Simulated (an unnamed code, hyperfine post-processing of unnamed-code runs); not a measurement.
# A contact shift by hand: 23Na in Na2CoSiO4

A spin-polarised calculation (DFT, PBEsol+U, plane-wave PAW, default files (PAW set soft_2), collinear spin, scalar-relativistic; the unnamed code) with all Co moments parallel (S = 1.5 each) puts a spin density ρ↑ − ρ↓ of -0.003527 e/Å³, counted along the moments, at one Na nucleus (4 Co through links of 99 to 103° (3) and 111° (1)). Take g = 2, spin-only moments and Θ = 0 K (a pure Curie law); γ/2π of 23Na is 11.2688 MHz/T.

**Task.** Find the contact field, the hyperfine constant and the contact shift at 298 K and 380 K, supposing that the crystal is a paramagnet with these local moments at both.

1. A spin density ρ_s carries a moment density μB ρ_s, and the contact field is B_c = (2μ₀/3) μB ρ_s. For 1 e/Å³ that is 7.769 T, so B_c = -0.0274 T.

2. With H = A S·I summed over the ions, A = γB_c/(2πS) = 11.2688 × −0.0274 / 1.5 = -0.206 MHz.

3. In a field B0 the paramagnet reaches only a fraction of saturation, M/M_sat = g μB (S + 1) B0 / [3 k_B (T − Θ)]. At 298 K this is 3.7568e-03 per tesla, or 2.65 % at 7.05 T.

4. The shift is that fraction of B_c over B0, so B0 drops out: δ = -0.0274 × 3.7568e-03 × 10⁶ = -103 ppm at 298 K.

5. At 380 K it scales by (298 − Θ)/(380 − Θ) = 0.784, to -81 ppm.

6. The sign says that the spin at the nucleus is opposite to the Co moments, as where spin polarisation outweighs delocalisation. Over this level and the 2 others of the session's ladder with the same moment and an open gap (any hybrids aside), the field runs from -0.0852 to -0.0274 T. Orbital and pseudocontact parts are not included.

Measured cost: 55 s on 4 threads of Arm Neoverse V1, shared host (unnamed code, SCF and fields at the nuclei, PBEsol+U, spin-polarised, Na2CoSiO4, 16 atoms, k-mesh 4×4×5, cutoff 420 eV).

[Hosts, paths, dates, database ids (printed as entryN), source tags and the programs' standing remarks are cut or masked in the printed files.]
